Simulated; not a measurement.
## Charge state 0 of Cl_i (4-fold void) in ThCl4 (I4_1/amd)

Wanted: the geometry of Cl_i (4-fold void) at charge 0 in ThCl4 (I4_1/amd), and the states that it brings. We take a cell of 40 host atoms with 1 Cl put in.

Main program and level: unnamed code; plane-wave PAW DFT, PBEsol; relaxation and single points of a defect supercell.

**1. The structure**

The cell holds 41 atoms: 8 Th and 33 Cl. Its edges and angles: a = 11.295 Å, b = 11.295 Å, c = 11.947 Å, α = 58.1°, β = 58.1°, γ = 63.9°. It derives from ThCl4 (space group I4_1/amd). Nearest the centre at fractional (0.375, 0.875, 0.396): Cl41 at 0.00 Å, Cl18 at 2.38 Å, Cl10 at 2.38 Å, Cl27 at 2.38 Å, Cl37 at 2.38 Å, Th2 at 3.23 Å, Cl34 at 3.41 Å, Cl30 at 3.41 Å.

Known beforehand: the electronic dielectric constant, (4.06, 4.06, 3.65), and the static one, (11.69, 11.69, 6.61), from a response run on this crystal (DFPT, PBEsol) at that run's own cell.

The cell's shortest repeat is 11.3 Å.

The total moment is held at 1 μB.

**2. Relaxation, PBEsol**

Each atom starts 0.05 Å or so off its site in a random direction: a symmetric start keeps its symmetry, and would miss off-centre moves and Jahn–Teller distortions. Forces are taken at the zone centre alone. The electron count is odd, so at least one spin is unpaired; this run locks the moment at 1 μB.

File q0_M1.relax/input.yaml:

```yaml
crystal:
  lattice:
    - [0.0, 8.44763865, 7.49706721]
    - [8.44763865, 0.0, 7.49706721]
    - [8.44763865, 8.44763865, 0.0]
  atoms:
    - { symbol: Th, position: [0.125, 0.625, 0.875] }
    - { symbol: Th, position: [0.375, 0.875, 0.125] }
    - { symbol: Th, position: [0.625, 0.125, 0.375] }
    - { symbol: Th, position: [0.875, 0.375, 0.625] }
    - { symbol: Th, position: [0.0, 0.0, 0.0] }
    - { symbol: Th, position: [0.25, 0.25, 0.25] }
    - { symbol: Th, position: [0.5, 0.5, 0.5] }
    - { symbol: Th, position: [0.75, 0.75, 0.75] }
    - { symbol: Cl, position: [0.12067919, 0.80618994, 0.19381006] }
    - { symbol: Cl, position: [0.37067919, 0.05618994, 0.44381006] }
    - { symbol: Cl, position: [0.62067919, 0.30618994, 0.69381006] }
    - { symbol: Cl, position: [0.87067919, 0.55618994, 0.94381006] }
    - { symbol: Cl, position: [0.24567919, 0.43118994, 0.75432081] }
    - { symbol: Cl, position: [0.49567919, 0.68118994, 0.00432081] }
    - { symbol: Cl, position: [0.74567919, 0.93118994, 0.25432081] }
    - { symbol: Cl, position: [0.99567919, 0.18118994, 0.50432081] }
    - { symbol: Cl, position: [0.12932081, 0.44381006, 0.37067919] }
    - { symbol: Cl, position: [0.37932081, 0.69381006, 0.62067919] }
    - { symbol: Cl, position: [0.62932081, 0.94381006, 0.87067919] }
    - { symbol: Cl, position: [0.87932081, 0.19381006, 0.12067919] }
    - { symbol: Cl, position: [0.00432081, 0.81881006, 0.68118994] }
    - { symbol: Cl, position: [0.25432081, 0.06881006, 0.93118994] }
    - { symbol: Cl, position: [0.50432081, 0.31881006, 0.18118994] }
    - { symbol: Cl, position: [0.75432081, 0.56881006, 0.43118994] }
    - { symbol: Cl, position: [0.06881006, 0.25432081, 0.74567919] }
    - { symbol: Cl, position: [0.31881006, 0.50432081, 0.99567919] }
    - { symbol: Cl, position: [0.56881006, 0.75432081, 0.24567919] }
    - { symbol: Cl, position: [0.81881006, 0.00432081, 0.49567919] }
    - { symbol: Cl, position: [0.19381006, 0.87932081, 0.80618994] }
    - { symbol: Cl, position: [0.44381006, 0.12932081, 0.05618994] }
    - { symbol: Cl, position: [0.69381006, 0.37932081, 0.30618994] }
    - { symbol: Cl, position: [0.94381006, 0.62932081, 0.55618994] }
    - { symbol: Cl, position: [0.05618994, 0.37067919, 0.12932081] }
    - { symbol: Cl, position: [0.30618994, 0.62067919, 0.37932081] }
    - { symbol: Cl, position: [0.55618994, 0.87067919, 0.62932081] }
    - { symbol: Cl, position: [0.80618994, 0.12067919, 0.87932081] }
    - { symbol: Cl, position: [0.18118994, 0.99567919, 0.31881006] }
    - { symbol: Cl, position: [0.43118994, 0.24567919, 0.56881006] }
    - { symbol: Cl, position: [0.68118994, 0.49567919, 0.81881006] }
    - { symbol: Cl, position: [0.93118994, 0.74567919, 0.06881006] }
  supercell: [1, 1, 1]
  defects:
    - { interstitial: { symbol: Cl, position: [0.375, 0.875, 0.395513] } }
basis:
  ecutwfc: 420
  xc_grid: 2
hamiltonian:
  xc: pbesol
kpoints:
  mp_grid: { grid: [1, 1, 1] }
magnetization:
  spin_polarized: true
  initial_magnetization: 1
  spin_locking: { lock_magnetization: hard }
scf:
  occupations: { method: fixed }
  max_iter: 60
output:
  forces: true
  charged_corrections: { epsilon: [4.06, 4.06, 3.65], static_epsilon: [11.69, 11.69, 6.61] }
relax:
  f_tol: 0.03
  max_steps: 80
  random_displacement: { amplitude: 0.05, seed: 2071 }
checkpoint:
  write: "../q0_M1.relax.run"
  compress: false
  write_wavefunctions: true
  write_every: 100000
```

Launch:

```console
> dft run input.yaml --threads 4 --pin off --max-ram 7536MiB --backend cpu --events-out ev --progress --plain --runs-dir out
```

Numbers of over 12 decimals in the logs are rounded to 6 here.

The log of the run:

```text
[... repeated set-up lines and file paths are left out, and long positions are rounded to six places ...]
Engine: dft, aarch64-unknown-linux-gnu
Pseudopotentials: kind: paw
Pseudopotential: Th, paw, valence charge 12, recommended cutoff 420 eV (normal), Th.paw
Pseudopotential: Cl, paw, valence charge 7, recommended cutoff 420 eV (normal), Cl.paw
Functional definition: PBEsol
  exchange = pbesol_x
  correlation = pbesol_c
Crystal: 41 atoms, lattice volume = 1070.020 Å³
Basis set: ecut = 420 eV, 20853 PW (Γ), exchange–correlation on 160×160×160 points (8 copies of the dense FFT grid, shifted against one another)
Bands: 205, of which v1, the nominal top of the filled ones, is band 164 counted from 1 (163 counted from 0)
Symmetry: 1 space group operations
k-points: 1
Non-local potential: Th, projectors of the file, l = 0: 3, l = 1: 2, l = 2: 2, l = 3: 3
Non-local potential: Cl, projectors of the file, l = 0: 2, l = 1: 2, l = 2: 2
PAW form: soft (Blöchl's): semilocal exchange-correlation on the pseudo side does not see the compensation charge
PAW frozen core: Th, regenerated for the run's functional, and the local potential with it (the file was generated under x = pbe(κ = 0.804, μ = 0.219515), c = pbe(β = 0.066725))
PAW frozen core: Cl, regenerated for the run's functional, and the local potential with it (the file was generated under x = pbe(κ = 0.804, μ = 0.219515), c = pbe(β = 0.066725))
PAW one-centre angular grid: Th, 590 points (default); XC on 64 Gauss nodes
PAW one-centre angular grid: Cl, 110 points (default); XC on 64 Gauss nodes
Initial density: superposition of atomic densities (chi_scale 0.1, normalization cell, long waves kept (reshape's long-wave potential 0.06 eV rms))
Starting moments: Σ|m| = 1 μB on 41 of 41 sites
Initial wavefunctions: pseudopotential atomic-orbital guess
Functional: x = pbesol(κ = 0.804, μ = 0.123457), c = pbesol(β = 0.046)
SCF iter   1: F=—  HF=-139550.229204 eV  |F-HF|=—  |Δ(HF+E_count)|=         —  Δρ=2.97e-2 (↑2.97e-2 ↓2.72e-2)  dr2=1.23e2  dr2_m=7.37e-2  M=1.000 μB ∫|m|=1.033 μB  β_m=0.30  ethr=3.10e-3  ⟨swp⟩=4.0  Hψ=1362  notcnv=0  defer=48
preconditioner: auto → Resta (q_TF=auto, 2.239 Å⁻¹)  ε∞=7.8  [insulator: Δε(μ)=0.024 eV  Ē_g=7.084 eV  n_scr=192 (ndim 8)  ℏωp=18.4 eV  f_vac=0.015  ε∞_Penn≈7.8]
spin=Collinear: Resta preconditioning applied to the charge; magnetization (m = ρ↑ − ρ↓) channel mixes plain (no charge-response kernel on spin).
SCF iter   2: F=—  HF=-139539.085686 eV  |F-HF|=—  |Δ(HF+E_count)|=    1.11e1  Δρ=1.19e-2 (↑1.19e-2 ↓1.13e-2)  dr2=1.07e1  dr2_m=1.50e-1  M=1.000 μB ∫|m|=1.029 μB  β_m=0.32  ethr=3.10e-3  ⟨swp⟩=6.0  Hψ=1474  notcnv=0  defer=53
SCF iter   3: F=—  HF=-139537.550404 eV  |F-HF|=—  |Δ(HF+E_count)|=    1.54e0  Δρ=7.72e-3 (↑7.72e-3 ↓7.48e-3)  dr2=4.34e0  dr2_m=7.76e-2  M=1.000 μB ∫|m|=1.034 μB  β_m=0.55  ethr=3.10e-3  ⟨swp⟩=2.0  Hψ=469  notcnv=0  defer=57
SCF iter   4: F=—  HF=-139536.715531 eV  |F-HF|=—  |Δ(HF+E_count)|=   8.35e-1  Δρ=3.55e-3 (↑1.90e-3 ↓3.55e-3)  dr2=3.43e-1  dr2_m=2.03e-2  M=1.000 μB ∫|m|=1.064 μB  β_m=0.57  ethr=1.33e-3  ⟨swp⟩=3.5  Hψ=690  notcnv=0  defer=74
SCF iter   5: F=—  HF=-139536.702034 eV  |F-HF|=—  |Δ(HF+E_count)|=   1.35e-2  Δρ=1.24e-3 (↑1.01e-3 ↓1.24e-3)  dr2=7.24e-2  dr2_m=1.45e-3  M=1.000 μB ∫|m|=1.074 μB  β_m=0.65  ethr=1.05e-4  ⟨swp⟩=3.5  Hψ=687  notcnv=0  defer=78
SCF iter   6: F=—  HF=-139536.719571 eV  |F-HF|=—  |Δ(HF+E_count)|=   1.75e-2  Δρ=3.71e-4 (↑3.44e-4 ↓3.71e-4)  dr2=1.14e-2  dr2_m=4.98e-5  M=1.000 μB ∫|m|=1.079 μB  β_m=0.83  ethr=2.21e-5  ⟨swp⟩=4.5  Hψ=627  notcnv=0  defer=79
SCF iter   7: F=—  HF=-139536.730698 eV  |F-HF|=—  |Δ(HF+E_count)|=   1.11e-2  Δρ=1.40e-4 (↑1.40e-4 ↓1.32e-4)  dr2=1.14e-3  dr2_m=2.01e-5  M=1.000 μB ∫|m|=1.080 μB  β_m=0.91  ethr=3.49e-6  ⟨swp⟩=2.0  Hψ=611  notcnv=0  defer=79
SCF iter   8: F=—  HF=-139536.732263 eV  |F-HF|=—  |Δ(HF+E_count)|=   1.56e-3  Δρ=4.35e-5 (↑3.87e-5 ↓4.35e-5)  dr2=1.19e-4  dr2_m=2.71e-6  M=1.000 μB ∫|m|=1.079 μB  β_m=0.96  ethr=3.50e-7  ⟨swp⟩=2.5  Hψ=590  notcnv=0  defer=79
SCF iter   9: F=-139536.732355 eV  HF=-139536.732356 eV  |F-HF|=1.11e-7  |Δ(HF+E_count)|=   9.31e-5  Δρ=1.31e-5 (↑1.31e-5 ↓1.25e-5)  dr2=1.49e-5  dr2_m=1.08e-7  M=1.000 μB ∫|m|=1.079 μB  ethr=6.88e-9  ⟨swp⟩=3.5  Hψ=1336  notcnv=0
SCF 1 converged in 9 iterations: F = -139536.732355 eV  dr2 = 1.49e-5
  greatest PAW one-centre occupation: 0.980 electrons in one spin orbital (limit 2), on the Th atom at site 4 (counted from 0), in its partial waves of l = 0
relax step   1: F+E_penalty+E_count = -139536.73235549 eV  Δ(F+E_penalty+E_count) = +0.000e0 eV  max|allowed force component| = 3.420e0 eV/Å  Δτ_max = 0.0000 Å  (9 SCF iters, dr2 threshold 2.25e-5 eV, accepted)
[... the SCF cycles and remarks between the steps are left out from here to the last step ...]
relax step   2: F+E_penalty+E_count = -139538.96141246 eV  Δ(F+E_penalty+E_count) = -2.229e0 eV  max|allowed force component| = 2.173e0 eV/Å  Δτ_max = 0.1949 Å  (6 SCF iters, dr2 threshold 1.00e-4 eV, accepted)
relax step   3: F+E_penalty+E_count = -139540.26345402 eV  Δ(F+E_penalty+E_count) = -1.302e0 eV  max|allowed force component| = 1.113e0 eV/Å  Δτ_max = 0.1947 Å  (5 SCF iters, dr2 threshold 1.00e-4 eV, accepted)
relax step   4: F+E_penalty+E_count = -139540.72912618 eV  Δ(F+E_penalty+E_count) = -4.657e-1 eV  max|allowed force component| = 6.669e-1 eV/Å  Δτ_max = 0.2000 Å  (6 SCF iters, dr2 threshold 1.00e-4 eV, accepted)
relax step   5: F+E_penalty+E_count = -139540.95044871 eV  Δ(F+E_penalty+E_count) = -2.213e-1 eV  max|allowed force component| = 2.201e-1 eV/Å  Δτ_max = 0.1948 Å  (6 SCF iters, dr2 threshold 1.00e-4 eV, accepted)
relax step   6: F+E_penalty+E_count = -139541.03811456 eV  Δ(F+E_penalty+E_count) = -8.767e-2 eV  max|allowed force component| = 3.791e-1 eV/Å  Δτ_max = 0.2000 Å  (7 SCF iters, dr2 threshold 5.28e-6 eV, accepted)
relax step   7: F+E_penalty+E_count = -139541.12345000 eV  Δ(F+E_penalty+E_count) = -8.534e-2 eV  max|allowed force component| = 3.147e-1 eV/Å  Δτ_max = 0.1971 Å  (6 SCF iters, dr2 threshold 1.57e-5 eV, accepted)
relax step   8: F+E_penalty+E_count = -139541.18846503 eV  Δ(F+E_penalty+E_count) = -6.502e-2 eV  max|allowed force component| = 1.934e-1 eV/Å  Δτ_max = 0.2000 Å  (6 SCF iters, dr2 threshold 6.82e-5 eV, accepted)
relax step   9: F+E_penalty+E_count = -139541.21863094 eV  Δ(F+E_penalty+E_count) = -3.017e-2 eV  max|allowed force component| = 8.720e-2 eV/Å  Δτ_max = 0.1853 Å  (6 SCF iters, dr2 threshold 1.41e-5 eV, accepted)
relax step  10: F+E_penalty+E_count = -139541.22874856 eV  Δ(F+E_penalty+E_count) = -1.012e-2 eV  max|allowed force component| = 4.337e-2 eV/Å  Δτ_max = 0.0894 Å  (7 SCF iters, dr2 threshold 1.55e-6 eV, accepted)
relax step  11: F+E_penalty+E_count = -139541.23146268 eV  Δ(F+E_penalty+E_count) = -2.714e-3 eV  max|allowed force component| = 1.572e-2 eV/Å  Δτ_max = 0.0532 Å  (7 SCF iters, accepted)
relax step  12: F+E_penalty+E_count = -139541.23261054 eV  Δ(F+E_penalty+E_count) = -1.148e-3 eV  max|allowed force component| = 3.574e-2 eV/Å  Δτ_max = 0.0888 Å  (8 SCF iters, accepted)
SCF iter   1: F=—  HF=-139541.231323 eV  |F-HF|=—  |Δ(HF+E_count)|=         —  Δρ=2.94e-4 (↑1.99e-4 ↓2.94e-4)  dr2=1.12e-3  dr2_m=2.24e-4  M=1.000 μB ∫|m|=1.076 μB  β_m=0.30  ethr=3.40e-6  ⟨swp⟩=6.0  Hψ=894  notcnv=0  defer=79
SCF iter   2: F=—  HF=-139541.231382 eV  |F-HF|=—  |Δ(HF+E_count)|=   5.90e-5  Δρ=2.10e-4 (↑1.42e-4 ↓2.10e-4)  dr2=5.29e-4  dr2_m=1.26e-4  M=1.000 μB ∫|m|=1.076 μB  β_m=0.64  ethr=3.43e-7  ⟨swp⟩=1.5  Hψ=566  notcnv=0  defer=79
SCF iter   3: F=—  HF=-139541.231452 eV  |F-HF|=—  |Δ(HF+E_count)|=   6.99e-5  Δρ=2.95e-5 (↑2.67e-5 ↓2.95e-5)  dr2=1.92e-5  dr2_m=3.18e-6  M=1.000 μB ∫|m|=1.076 μB  β_m=0.73  ethr=1.62e-7  ⟨swp⟩=2.0  Hψ=648  notcnv=0  defer=79
SCF iter   4: F=—  HF=-139541.232999 eV  |F-HF|=—  |Δ(HF+E_count)|=   1.55e-3  Δρ=5.97e-6 (↑5.79e-6 ↓5.97e-6)  dr2=1.58e-6  dr2_m=3.55e-8  M=1.000 μB ∫|m|=1.076 μB  β_m=0.84  ethr=5.87e-9  ⟨swp⟩=2.5  Hψ=667  notcnv=0  defer=78
SCF iter   5: F=—  HF=-139541.233000 eV  |F-HF|=—  |Δ(HF+E_count)|=   6.82e-7  Δρ=2.21e-6 (↑1.61e-6 ↓2.21e-6)  dr2=2.69e-7  dr2_m=5.73e-9  M=1.000 μB ∫|m|=1.076 μB  β_m=0.89  ethr=4.83e-10  ⟨swp⟩=2.0  Hψ=623  notcnv=0  defer=78
iter 6 did not close the SCF: its close was put off for a magnetic moment that had not settled (scf_convergence_deferred on its scf_iter line)
SCF iter   6: F=-139541.233000 eV  HF=-139541.233000 eV  |F-HF|=4.05e-9  |Δ(HF+E_count)|=   1.19e-7  Δρ=9.90e-7 (↑6.45e-7 ↓9.90e-7)  dr2=4.56e-8  dr2_m=1.56e-9  M=1.000 μB ∫|m|=1.076 μB  β_m=0.90  ethr=3.06e-11  ⟨swp⟩=4.0  Hψ=1268  notcnv=0
SCF iter   7: F=-139541.233000 eV  HF=-139541.233000 eV  |F-HF|=3.29e-9  |Δ(HF+E_count)|=   2.06e-8  Δρ=2.30e-7 (↑2.15e-7 ↓2.30e-7)  dr2=3.45e-9  dr2_m=5.64e-11  M=1.000 μB ∫|m|=1.076 μB  ethr=1.39e-11  ⟨swp⟩=2.0  Hψ=1042  notcnv=0
SCF 13 converged in 7 iterations: F = -139541.233000 eV  dr2 = 3.45e-9
relax step  13: F+E_penalty+E_count = -139541.23299978 eV  Δ(F+E_penalty+E_count) = -3.892e-4 eV  max|allowed force component| = 1.637e-2 eV/Å  Δτ_max = 0.0209 Å  (7 SCF iters, accepted)
NSCF: frozen V_eff on 1 k-points
the band table was solved once a step of the walk had ended and its energy, with any forces and stress, was formed, with the checks that follow a solve (2046 applications of the Hamiltonian). They found nothing against the state; [...]
SCF converged after 7 iterations
Stability checked in part: among states of this total moment the steps that led to this state did not find it unstable. No probe was made; neither looks for a lower state of another moment (fixed_total_moment; see scf.lower_state_search)
Magnetization: 1.0000 μB (164.0000 up, 163.0000 down)
Absolute magnetization: 1.0760 μB (∫|ρ↑−ρ↓|, with the PAW one-centre terms)
Spin contamination: 0.0019 ħ² per cell (⟨S²⟩ above its minimum at these occupations)
Per-site moments (μB) at R_I (Å): [(0.000181403, 1.114431), (-0.00106046, 1.125105), (0.000193926, 1.114968), [... 38 left out ...]
Free energy (F): -139541.233000 eV
Harris-Foulkes:  -139541.233000 eV  (|F-HF|=3.29e-9)
Internal energy: -139541.233000 eV  (E = F + TS)
E sigma→0 (E₀):  -139541.233000 eV
Fermi energy:    4.555629 (↑ 4.555629, ↓ 4.412410) eV
--- Per-component energies (eV) ---
  E_band       = -1178.387389
  E_kinetic    = 7119.258370
  E_local      = -12550.352745  (includes V_loc(G=0)·N_el)
  E_nonlocal   = 2230.390320
  E_hartree    = 3870.608684
  E_xc         = -6588.992120
  E_vxc        = -5431.515560  (∫ρ·V_xc dr)
  E_paw        = -116165.696087  (= ΣΔE_a)
  E_vpaw       = -287.388242  (= ΣTr[D̂ρ^β])
  E_aug_tail   = 0.003099  (compensation charges beyond the density's cutoff)
  E_ewald      = -17460.139409
  E_core_change = 3.686888  (= ΣΔE_core)
  E_smearing   = -0.000000  (= −TS)
  E_closure    = 0.000000  (closes the sum)
  Σ components = -139541.233000   (vs F -139541.233000, Δ=0.00e0)
--- Forces (eV/Å), atoms counted from 1 ---
  atom   1  Th     0.00411618    -0.01150210    -0.00017311
  atom   2  Th    -0.01127654    -0.00037071     0.00169280
  [... 3 atoms left out ...]
  atom   6  Th    -0.00575908     0.01472224     0.01590677
  atom   7  Th     0.00224553    -0.01637374    -0.00193384
  [... 2 atoms left out ...]
  atom  10  Cl     0.00345125    -0.00068474     0.00123175
  [... 7 atoms left out ...]
  atom  18  Cl     0.00081331     0.00479720    -0.00059392
  [... 8 atoms left out ...]
  atom  27  Cl    -0.00147254    -0.00166028     0.00103525
  [... 2 atoms left out ...]
  atom  30  Cl     0.00624176    -0.00201015     0.00078138
  [... 3 atoms left out ...]
  atom  34  Cl     0.00119694    -0.00048921     0.00143332
  [... 2 atoms left out ...]
  atom  37  Cl    -0.00564293     0.01371805    -0.00680107
  [... 3 atoms left out ...]
  atom  41  Cl    -0.00010583    -0.01565204    -0.01000724
  max |Σ_I F_I| component: 4.60e-6 eV/Å
--- Band table (eV) ---
  k-point 0 ↑: bands = ["-33.6663", "-33.6601", "-33.5831", "-33.5665", [... 197 left out ...] "8.5670", "8.5710", "8.5880", "8.6058"]
  k-point 0 ↓: bands = ["-33.6661", "-33.6607", "-33.5832", "-33.5662", [... 197 left out ...] "8.5678", "8.5715", "8.5883", "8.6077"]
--- Relaxed structure (13 steps of the walk, 13 accepted, 0 SCFs on fresh bases) ---
  F+E_penalty+E_count = -139541.23299978 eV   max|allowed force component| = 1.637e-2 eV/Å
  atoms:
    - { symbol: Th, position: [0.127873, 0.621430, 0.880840] }
    - { symbol: Th, position: [0.374041, 0.870533, 0.134113] }
    [... 3 atoms left out ...]
    - { symbol: Th, position: [0.253014, 0.240188, 0.254793] }
    - { symbol: Th, position: [0.508947, 0.493480, 0.501350] }
    [... 2 atoms left out ...]
    - { symbol: Cl, position: [0.354498, 0.086718, 0.471525] }
    [... 7 atoms left out ...]
    - { symbol: Cl, position: [0.389283, 0.689068, 0.620011] }
    [... 8 atoms left out ...]
    - { symbol: Cl, position: [0.586300, 0.734184, 0.236117] }
    [... 2 atoms left out ...]
    - { symbol: Cl, position: [0.449060, 0.122831, 0.057126] }
    [... 3 atoms left out ...]
    - { symbol: Cl, position: [0.309079, 0.612853, 0.387158] }
    [... 2 atoms left out ...]
    - { symbol: Cl, position: [0.122970, 1.076192, 0.234958] }
    [... 3 atoms left out ...]
    - { symbol: Cl, position: [0.275244, 0.926895, 0.384301] }
```

Elapsed: 2.1 min, on 4 threads of Arm Neoverse V1, shared host; peak memory 1.7 GiB.

Step by step:

```csv
step,energy less that of the first step (eV),largest force component (eV/Å)
1,0.0000,3.4202
2,-2.2291,2.1730
3,-3.5311,1.1133
4,-3.9968,0.6670
5,-4.2181,0.2201
6,-4.3058,0.3791
7,-4.3911,0.3147
8,-4.4561,0.1934
9,-4.4863,0.0872
10,-4.4964,0.0434
11,-4.4991,0.0157
12,-4.5003,0.0357
13,-4.5006,0.0164
```

The atoms that moved most (Å, from the sites as typed, ahead of the random displacement, the mean shift of all atoms taken out):

```
atom      dx      dy      dz  length
Cl37  -0.027  -1.212   0.171   1.225
Cl41   0.344  -0.949  -0.355   1.071
Cl10   0.493   0.085   0.111   0.512
Cl33   0.483   0.026   0.106   0.496
Cl22  -0.254   0.059  -0.017   0.261
Cl27  -0.250   0.055  -0.016   0.257
Cl38   0.046   0.210   0.052   0.221
Cl23  -0.190   0.048  -0.027   0.197
```

The largest force component ends at 0.0164 eV/Å, within the tolerance of 0.03 eV/Å. The energy fell by 4.50 eV, counted from the randomly displaced start.

Neighbours of Cl41 at the end:

```
atom  distance (Å)
Cl37         2.548
 Th2         2.906
 Th6         2.969
Cl10         3.090
Cl18         3.097
Cl30         3.255
Cl27         3.313
Cl21         3.315
```

(Part 1 of 2 ends here.)

[Logs are printed without paths, hosts, clocks, repeated set-up lines and the standing remarks that a program may print on its own settings, such as how far it seeks lower states.]

[Hosts, paths, dates, database ids (printed as entryN), source tags and the programs' standing remarks are cut or masked in the printed files.]

[A defect's name tells the site on which it was built; relaxed atoms can leave that site.]

[For some hosts the program warned that the k-mesh of the response run may be too coarse for force constants and the static dielectric constant; such warnings are not shown here.]
